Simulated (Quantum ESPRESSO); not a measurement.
# Carriers in BeSe, part 3 of 4

Wanted: the gap, valleys, effective masses and constant-relaxation-time transport of BeSe.

Quantum ESPRESSO 7.5; DFT PBE, scalar-relativistic, plane waves, PseudoDojo norm-conserving pseudopotentials, table sr-pbe-0.4.1-standard.

So far, gap on the ground-state mesh (eV): step 2 (a first look on a coarse mesh) 2.53; step 3 (ground state) 2.54.

The database entry behind the starting cell differs from later determinations by our own check (about 1.3 % short), so it need not match the best structure at ambient conditions.

## 4. Band mesh and path

Transport needs the bands over the whole zone. They are solved at fixed density on 22×22×22 points, with empty bands.

File nscf.in:

```
 &control
  verbosity = 'high'
    calculation='nscf',
    prefix='x',
    outdir='./tmp',
    pseudo_dir='./pseudo',
 /
 &system
  nbnd = 18
    ibrav=0,
    nat=2,
    ntyp=2,
    ecutwfc=88.0,
    occupations='fixed',
 /
 &electrons
  diago_full_acc = .true.
  diago_thr_init = 1.0d-9
    conv_thr=1.0d-12,
    mixing_beta=0.7,
    electron_maxstep=100,
 /
ATOMIC_SPECIES
 Be      9.0122  Be.upf
 Se     78.9710  Se.upf
CELL_PARAMETERS angstrom
     0.000000000    2.535000000    2.535000000
     2.535000000    0.000000000    2.535000000
     2.535000000    2.535000000    0.000000000
ATOMIC_POSITIONS crystal
 Be     0.000000000   0.000000000   0.000000000
 Se     0.750000000   0.750000000   0.750000000
K_POINTS automatic
 22 22 22 0 0 0
```

On the command line:

```
$ OMP_NUM_THREADS=1 mpirun -n 4 pw.x -nk 4 -in nscf.in > nscf.out
```

The log of the run:

```text
[banner, memory and clock lines left out]
Program PWSCF v.7.5

     Atomic positions and unit cell read from directory:
     ./tmp/x.save/

     Message from routine setup:
     using ibrav=0 with symmetry is DISCOURAGED, use correct ibrav instead

     G-vector sticks info

     bravais-lattice index     =            0
     lattice parameter (alat)  =       6.7747  a.u.
     unit-cell volume          =     219.8672 (a.u.)^3
     number of atoms/cell      =            2
     number of atomic types    =            2
     number of electrons       =        20.00
     number of Kohn-Sham states=           18
     kinetic-energy cutoff     =      88.0000  Ry
     charge density cutoff     =     352.0000  Ry
     Exchange-correlation= PBE
                           (   1   4   3   4   0   0   0)

     celldm(1)=   6.774727  celldm(2)=   0.000000  celldm(3)=   0.000000
     celldm(4)=   0.000000  celldm(5)=   0.000000  celldm(6)=   0.000000

     crystal axes: (cart. coord. in units of alat)
               a(1) = (   0.000000   0.707107   0.707107 )
               a(2) = (   0.707107   0.000000   0.707107 )
               a(3) = (   0.707107   0.707107   0.000000 )

     reciprocal axes: (cart. coord. in units 2 pi/alat)
               b(1) = ( -0.707107  0.707107  0.707107 )
               b(2) = (  0.707107 -0.707107  0.707107 )
               b(3) = (  0.707107  0.707107 -0.707107 )

     PseudoPot. # 1 for Be read from file:
     ./pseudo/Be.upf
     Pseudo is Norm-conserving, Zval =  4.0
     Using radial grid of 1358 points,  4 beta functions with:
                l(1) =   0
                l(2) =   0
                l(3) =   1
                l(4) =   1

     PseudoPot. # 2 for Se read from file:
     ./pseudo/Se.upf
     Pseudo is Norm-conserving + core correction, Zval = 16.0
     Using radial grid of 1214 points,  6 beta functions with:
                l(1) =   0
                l(2) =   0
                l(3) =   1
                l(4) =   1
                l(5) =   2
                l(6) =   2

     atomic species   valence    mass     pseudopotential
     Be                4.00     9.01220     Be( 1.00)
     Se               16.00    78.97100     Se( 1.00)

     24 Sym. Ops. (no inversion) found

   Cartesian axes

     site n.     atom                  positions (alat units)
         1        Be     tau(   1) = (   0.0000000   0.0000000   0.0000000  )
         2        Se     tau(   2) = (   1.0606602   1.0606602   1.0606602  )

   Crystallographic axes

     site n.     atom                  positions (cryst. coord.)
         1        Be     tau(   1) = (  0.0000000  0.0000000  0.0000000  )
         2        Se     tau(   2) = (  0.7500000  0.7500000  0.7500000  )

     number of k points=   328
                       cart. coord. in units 2pi/alat
        k(    1) = (   0.0000000   0.0000000   0.0000000), wk =   0.0001878
        k(    2) = (   0.0321412   0.0321412  -0.0321412), wk =   0.0015026
        k(    3) = (   0.0642824   0.0642824  -0.0642824), wk =   0.0015026
        k(    4) = (   0.0964237   0.0964237  -0.0964237), wk =   0.0015026
        k(    5) = (   0.1285649   0.1285649  -0.1285649), wk =   0.0015026
        k(    6) = (   0.1607061   0.1607061  -0.1607061), wk =   0.0015026
        [...]

                       cryst. coord.
        k(    1) = (   0.0000000   0.0000000   0.0000000), wk =   0.0001878
        k(    2) = (   0.0000000   0.0000000   0.0454545), wk =   0.0015026
        k(    3) = (   0.0000000   0.0000000   0.0909091), wk =   0.0015026
        k(    4) = (  -0.0000000  -0.0000000   0.1363636), wk =   0.0015026
        k(    5) = (   0.0000000   0.0000000   0.1818182), wk =   0.0015026
        k(    6) = (  -0.0000000  -0.0000000   0.2272727), wk =   0.0015026
        [...]

     Dense  grid:    24357 G-vectors     FFT dimensions: (  45,  45,  45)

     Dynamical RAM for                 wfc:       0.84 MB

     Dynamical RAM for     wfc (w. buffer):       0.84 MB

     Dynamical RAM for           str. fact:       0.74 MB

     Dynamical RAM for           local pot:       0.00 MB

     Dynamical RAM for          nlocal pot:       1.22 MB

     Dynamical RAM for                qrad:       3.01 MB

     Dynamical RAM for          rho,v,vnew:       3.20 MB

     Dynamical RAM for           G-vectors:       1.58 MB

     Dynamical RAM for          h,s,v(r/c):       0.06 MB

     Dynamical RAM for          <psi|beta>:       0.01 MB

     Dynamical RAM for                 psi:       1.68 MB

     Dynamical RAM for                hpsi:       1.68 MB

     Dynamical RAM for      wfcinit/wfcrot:       1.69 MB

     The potential is recalculated from file :
     ./tmp/x.save/charge-density

     Starting wfcs are   11 randomized atomic wfcs +    7 random wfcs

     Band Structure Calculation
     Davidson diagonalization with overlap

     Computing kpt #:     1  of    82 on this pool

     Computing kpt #:     2  of    82 on this pool

     Computing kpt #:     3  of    82 on this pool

     Computing kpt #:     4  of    82 on this pool

     Computing kpt #:     5  of    82 on this pool

     Computing kpt #:     6  of    82 on this pool

     Computing kpt #:     7  of    82 on this pool

     Computing kpt #:     8  of    82 on this pool

     Computing kpt #:     9  of    82 on this pool

     Computing kpt #:    10  of    82 on this pool

     Computing kpt #:    11  of    82 on this pool

     Computing kpt #:    12  of    82 on this pool

     Computing kpt #:    13  of    82 on this pool

     Computing kpt #:    14  of    82 on this pool

     Computing kpt #:    15  of    82 on this pool

     Computing kpt #:    16  of    82 on this pool

[...]
Computing kpt #:    75  of    82 on this pool

     Computing kpt #:    76  of    82 on this pool

     Computing kpt #:    77  of    82 on this pool

     Computing kpt #:    78  of    82 on this pool

     Computing kpt #:    79  of    82 on this pool

     Computing kpt #:    80  of    82 on this pool

     Computing kpt #:    81  of    82 on this pool

     Computing kpt #:    82  of    82 on this pool

     ethr =  1.00E-09,  avg # of iterations = 27.7

     End of band structure calculation

          k = 0.0000 0.0000 0.0000 (  3119 PWs)   bands (ev):

   -91.4330 -38.7122 -38.7122 -38.7122 -38.7045 -38.7045  -5.9558   8.1331
     8.1331   8.1331  12.8304  13.1574  13.1574  13.1574  20.4556  20.8529
    20.8529  22.9003

          k = 0.0321 0.0321-0.0321 (  3083 PWs)   bands (ev):

   -91.4330 -38.7121 -38.7121 -38.7121 -38.7044 -38.7044  -5.9338   7.9034
     8.0997   8.0997  12.8684  13.2130  13.2130  13.3548  20.4824  20.6172
    20.6172  22.8370

          k = 0.0643 0.0643-0.0643 (  3077 PWs)   bands (ev):

   -91.4330 -38.7121 -38.7121 -38.7121 -38.7044 -38.7044  -5.8686   7.3236
     8.0063   8.0063  12.8789  13.3673  13.3673  13.9386  20.1725  20.1725
    20.5417  22.7154

          k = 0.0964 0.0964-0.0964 (  3071 PWs)   bands (ev):

   -91.4330 -38.7120 -38.7120 -38.7120 -38.7044 -38.7044  -5.7621   6.5725
     7.8699   7.8699  12.8593  13.5859  13.5859  14.7267  19.7729  19.7729
    20.5744  22.6816

     [... levels at further points cut ...]
          k =-0.7071 0.3214-0.0000 (  3062 PWs)   bands (ev):

   -91.4329 -38.7115 -38.7111 -38.7101 -38.7047 -38.7039  -3.9644   3.5140
     4.1470   4.6436  14.0675  15.2946  15.7165  16.6859  21.9475  22.0917
    24.6211  25.4940

     highest occupied, lowest unoccupied level (ev):     8.1331   10.6695

     XML data file, pseudopotentials, collected wavefunctions
```

It took 52 s on 4 MPI ranks of Arm Neoverse V1, shared host; peak memory 0.08 GiB.

This step gave:

```
gap on the band mesh : 2.536 eV
```

## 5. Effective masses

The curvature is taken from levels at small steps around each extremum, in 13 directions and at two step lengths.

bands.in, as its differences from nscf.in of step 4:

```diff
@@ -2,3 +2,3 @@
   verbosity = 'high'
-    calculation='nscf',
+    calculation='bands',
     prefix='x',
@@ -32,3 +32,12 @@
  Se     0.750000000   0.750000000   0.750000000
-K_POINTS automatic
- 22 22 22 0 0 0
+K_POINTS crystal
+ 106
+   0.000000000 -0.500000000 -0.500000000 1
+   0.000000000 -0.483861689 -0.483861689 1
+   0.016138311 -0.500000000 -0.483861689 1
+   0.016138311 -0.483861689 -0.500000000 1
+   0.011411509 -0.488588491 -0.477176981 1
+  -0.011411509 -0.488588491 -0.500000000 1
+   0.011411509 -0.477176981 -0.488588491 1
+  -0.011411509 -0.500000000 -0.488588491 1
+      [... 98 more points cut here ...]
```

On the command line:

```
$ OMP_NUM_THREADS=1 mpirun -n 4 pw.x -nk 4 -in bands.in > bands.out
```

The log of the run:

```text
[banner, memory and clock lines left out]
Program PWSCF v.7.5

     Atomic positions and unit cell read from directory:
     ./tmp/x.save/

     Message from routine setup:
     using ibrav=0 with symmetry is DISCOURAGED, use correct ibrav instead

     G-vector sticks info

     bravais-lattice index     =            0
     lattice parameter (alat)  =       6.7747  a.u.
     unit-cell volume          =     219.8672 (a.u.)^3
     number of atoms/cell      =            2
     number of atomic types    =            2
     number of electrons       =        20.00
     number of Kohn-Sham states=           18
     kinetic-energy cutoff     =      88.0000  Ry
     charge density cutoff     =     352.0000  Ry
     Exchange-correlation= PBE
                           (   1   4   3   4   0   0   0)

     celldm(1)=   6.774727  celldm(2)=   0.000000  celldm(3)=   0.000000
     celldm(4)=   0.000000  celldm(5)=   0.000000  celldm(6)=   0.000000

     crystal axes: (cart. coord. in units of alat)
               a(1) = (   0.000000   0.707107   0.707107 )
               a(2) = (   0.707107   0.000000   0.707107 )
               a(3) = (   0.707107   0.707107   0.000000 )

     reciprocal axes: (cart. coord. in units 2 pi/alat)
               b(1) = ( -0.707107  0.707107  0.707107 )
               b(2) = (  0.707107 -0.707107  0.707107 )
               b(3) = (  0.707107  0.707107 -0.707107 )

     PseudoPot. # 1 for Be read from file:
     ./pseudo/Be.upf
     Pseudo is Norm-conserving, Zval =  4.0
     Using radial grid of 1358 points,  4 beta functions with:
                l(1) =   0
                l(2) =   0
                l(3) =   1
                l(4) =   1

     PseudoPot. # 2 for Se read from file:
     ./pseudo/Se.upf
     Pseudo is Norm-conserving + core correction, Zval = 16.0
     Using radial grid of 1214 points,  6 beta functions with:
                l(1) =   0
                l(2) =   0
                l(3) =   1
                l(4) =   1
                l(5) =   2
                l(6) =   2

     atomic species   valence    mass     pseudopotential
     Be                4.00     9.01220     Be( 1.00)
     Se               16.00    78.97100     Se( 1.00)

     24 Sym. Ops. (no inversion) found

   Cartesian axes

     site n.     atom                  positions (alat units)
         1        Be     tau(   1) = (   0.0000000   0.0000000   0.0000000  )
         2        Se     tau(   2) = (   1.0606602   1.0606602   1.0606602  )

   Crystallographic axes

     site n.     atom                  positions (cryst. coord.)
         1        Be     tau(   1) = (  0.0000000  0.0000000  0.0000000  )
         2        Se     tau(   2) = (  0.7500000  0.7500000  0.7500000  )

     number of k points=   106
                       cart. coord. in units 2pi/alat
        k(    1) = (  -0.7071068   0.0000000   0.0000000), wk =   0.0188679
        k(    2) = (  -0.6842838   0.0000000  -0.0000000), wk =   0.0188679
        k(    3) = (  -0.7071068   0.0228230  -0.0000000), wk =   0.0188679
        k(    4) = (  -0.7071068   0.0000000   0.0228230), wk =   0.0188679
        k(    5) = (  -0.6909685   0.0161383  -0.0000000), wk =   0.0188679
        k(    6) = (  -0.6909685  -0.0161383   0.0000000), wk =   0.0188679
        [...]

                       cryst. coord.
        k(    1) = (   0.0000000  -0.5000000  -0.5000000), wk =   0.0188679
        k(    2) = (  -0.0000000  -0.4838617  -0.4838617), wk =   0.0188679
        k(    3) = (   0.0161383  -0.5000000  -0.4838617), wk =   0.0188679
        k(    4) = (   0.0161383  -0.4838617  -0.5000000), wk =   0.0188679
        k(    5) = (   0.0114115  -0.4885885  -0.4771770), wk =   0.0188679
        k(    6) = (  -0.0114115  -0.4885885  -0.5000000), wk =   0.0188679
        [...]

     Dense  grid:    24357 G-vectors     FFT dimensions: (  45,  45,  45)

     Dynamical RAM for                 wfc:       0.84 MB

     Dynamical RAM for     wfc (w. buffer):       0.84 MB

     Dynamical RAM for           str. fact:       0.74 MB

     Dynamical RAM for           local pot:       0.00 MB

     Dynamical RAM for          nlocal pot:       1.22 MB

     Dynamical RAM for                qrad:       3.01 MB

     Dynamical RAM for          rho,v,vnew:       3.20 MB

     Dynamical RAM for           G-vectors:       1.58 MB

     Dynamical RAM for          h,s,v(r/c):       0.06 MB

     Dynamical RAM for          <psi|beta>:       0.01 MB

     Dynamical RAM for                 psi:       1.68 MB

     Dynamical RAM for                hpsi:       1.68 MB

     Dynamical RAM for      wfcinit/wfcrot:       1.69 MB

     The potential is recalculated from file :
     ./tmp/x.save/charge-density

     Starting wfcs are   11 randomized atomic wfcs +    7 random wfcs

     Band Structure Calculation
     Davidson diagonalization with overlap

     Computing kpt #:     1  of    27 on this pool

     Computing kpt #:     2  of    27 on this pool

     Computing kpt #:     3  of    27 on this pool

     Computing kpt #:     4  of    27 on this pool

     Computing kpt #:     5  of    27 on this pool

     Computing kpt #:     6  of    27 on this pool

     Computing kpt #:     7  of    27 on this pool

     Computing kpt #:     8  of    27 on this pool

     Computing kpt #:     9  of    27 on this pool

     Computing kpt #:    10  of    27 on this pool

     Computing kpt #:    11  of    27 on this pool

     Computing kpt #:    12  of    27 on this pool

     Computing kpt #:    13  of    27 on this pool

     Computing kpt #:    14  of    27 on this pool

     Computing kpt #:    15  of    27 on this pool

     Computing kpt #:    16  of    27 on this pool

[...]
Computing kpt #:    20  of    27 on this pool

     Computing kpt #:    21  of    27 on this pool

     Computing kpt #:    22  of    27 on this pool

     Computing kpt #:    23  of    27 on this pool

     Computing kpt #:    24  of    27 on this pool

     Computing kpt #:    25  of    27 on this pool

     Computing kpt #:    26  of    27 on this pool

     Computing kpt #:    27  of    27 on this pool

     ethr =  1.00E-09,  avg # of iterations = 33.7

     End of band structure calculation

          k =-0.7071 0.0000 0.0000 (  3026 PWs)   bands (ev):

   -91.4329 -38.7125 -38.7101 -38.7101 -38.7050 -38.7036  -4.0047   2.8327
     5.3230   5.3230  10.6695  12.3313  20.2337  20.2337  23.3251  23.3807
    24.8662  24.8662

          k =-0.6843 0.0000-0.0000 (  3030 PWs)   bands (ev):

   -91.4329 -38.7125 -38.7101 -38.7101 -38.7050 -38.7036  -4.0120   2.8449
     5.3277   5.3277  10.6766  12.3375  20.1984  20.1984  23.1613  23.5174
    24.9085  24.9085

          k =-0.7071 0.0228-0.0000 (  3038 PWs)   bands (ev):

   -91.4329 -38.7125 -38.7101 -38.7101 -38.7050 -38.7036  -4.0042   2.8368
     5.3129   5.3143  10.6929  12.3508  20.2031  20.2143  23.2701  23.3212
    24.7579  24.9016

          k =-0.7071 0.0000 0.0228 (  3038 PWs)   bands (ev):

   -91.4329 -38.7125 -38.7101 -38.7101 -38.7050 -38.7036  -4.0042   2.8368
     5.3129   5.3143  10.6929  12.3508  20.2031  20.2143  23.2701  23.3212
    24.7579  24.9016

     [... levels at further points cut ...]
          k = 0.0099-0.0099-0.0099 (  3116 PWs)   bands (ev):

   -91.4330 -38.7122 -38.7122 -38.7122 -38.7045 -38.7045  -5.9537   8.1103
     8.1299   8.1299  12.8366  13.1628  13.1628  13.1746  20.4583  20.8270
    20.8270  22.8938

     XML data file, pseudopotentials, collected wavefunctions
```

It took 17 s on 4 MPI ranks; peak memory 0.09 GiB; 69 s of CPU time.

This step gave:

| Item | Value |
| --- | --- |
| gap | 2.536 eV |
| least direct gap at the extrema | 4.697 eV |

Principal masses from central differences at 0.008 and 0.03 1/Å; none where several bands meet, where no mass tensor could be fitted or where the gap at the point is too small for a parabola; 0.04 and 0.08 1/Å away from Γ, extrapolated to zero step, since the plane-wave count jumps with k. Band extrema:

```tsv
band	point	k1	k2	k3	valleys in the zone	degeneracy	E - E_VBM (eV)	direct gap there (eV)	m1 (m_e)	m2 (m_e)	m3 (m_e)	DOS mass of one valley (m_e)	conductivity mass (m_e)	non-parabolicity (1/eV)
conduction	X	0	0.5	0.5	3	1	2.536	5.346	0.26	0.26	0.856	0.387	0.339	-
valence	Γ	0	0	0	1	3	0	4.697	-	-	-	-	-	-
```

Cartesian directions of the cell. Directional masses, by row:

```tsv
band	point	branch from the edge	offset from the edge (eV)	m along 100 (m_e)	m along 010 (m_e)	m along 001 (m_e)	m along 110 (m_e)	m along 101 (m_e)	m along 011 (m_e)	m along 111 (m_e)
conduction	X	1	0	0.856	0.26	0.26	0.399	0.399	0.26	0.339
valence	Γ	1	0	0.447	0.447	0.447	3.46	3.46	3.46	1.07
valence	Γ	2	0	0.447	0.447	0.447	0.447	0.447	0.447	1.07
valence	Γ	3	0	0.245	0.245	0.245	0.166	0.166	0.166	0.15
```

The band alignment (eV, zero at the valence-band maximum):

```tsv
	energy (eV)
conduction X	2.54
valence Γ	0.00
valence Γ	0.00
valence Γ	0.00
```

The refined gap is 2.536 eV, within a few meV of the value on the ground-state mesh. The valence top is threefold here, which spin–orbit coupling would split.

(Part 3 of 4 ends here.)

[Launcher and loader lines and one remark on files are left out of these logs.]

[Logs are printed without paths, hosts, clocks, repeated set-up lines and the standing remarks that a program may print on its own settings, such as how far it seeks lower states.]

[Hosts, paths, dates, database ids (printed as entryN), source tags and the programs' standing remarks are cut or masked in the printed files.]
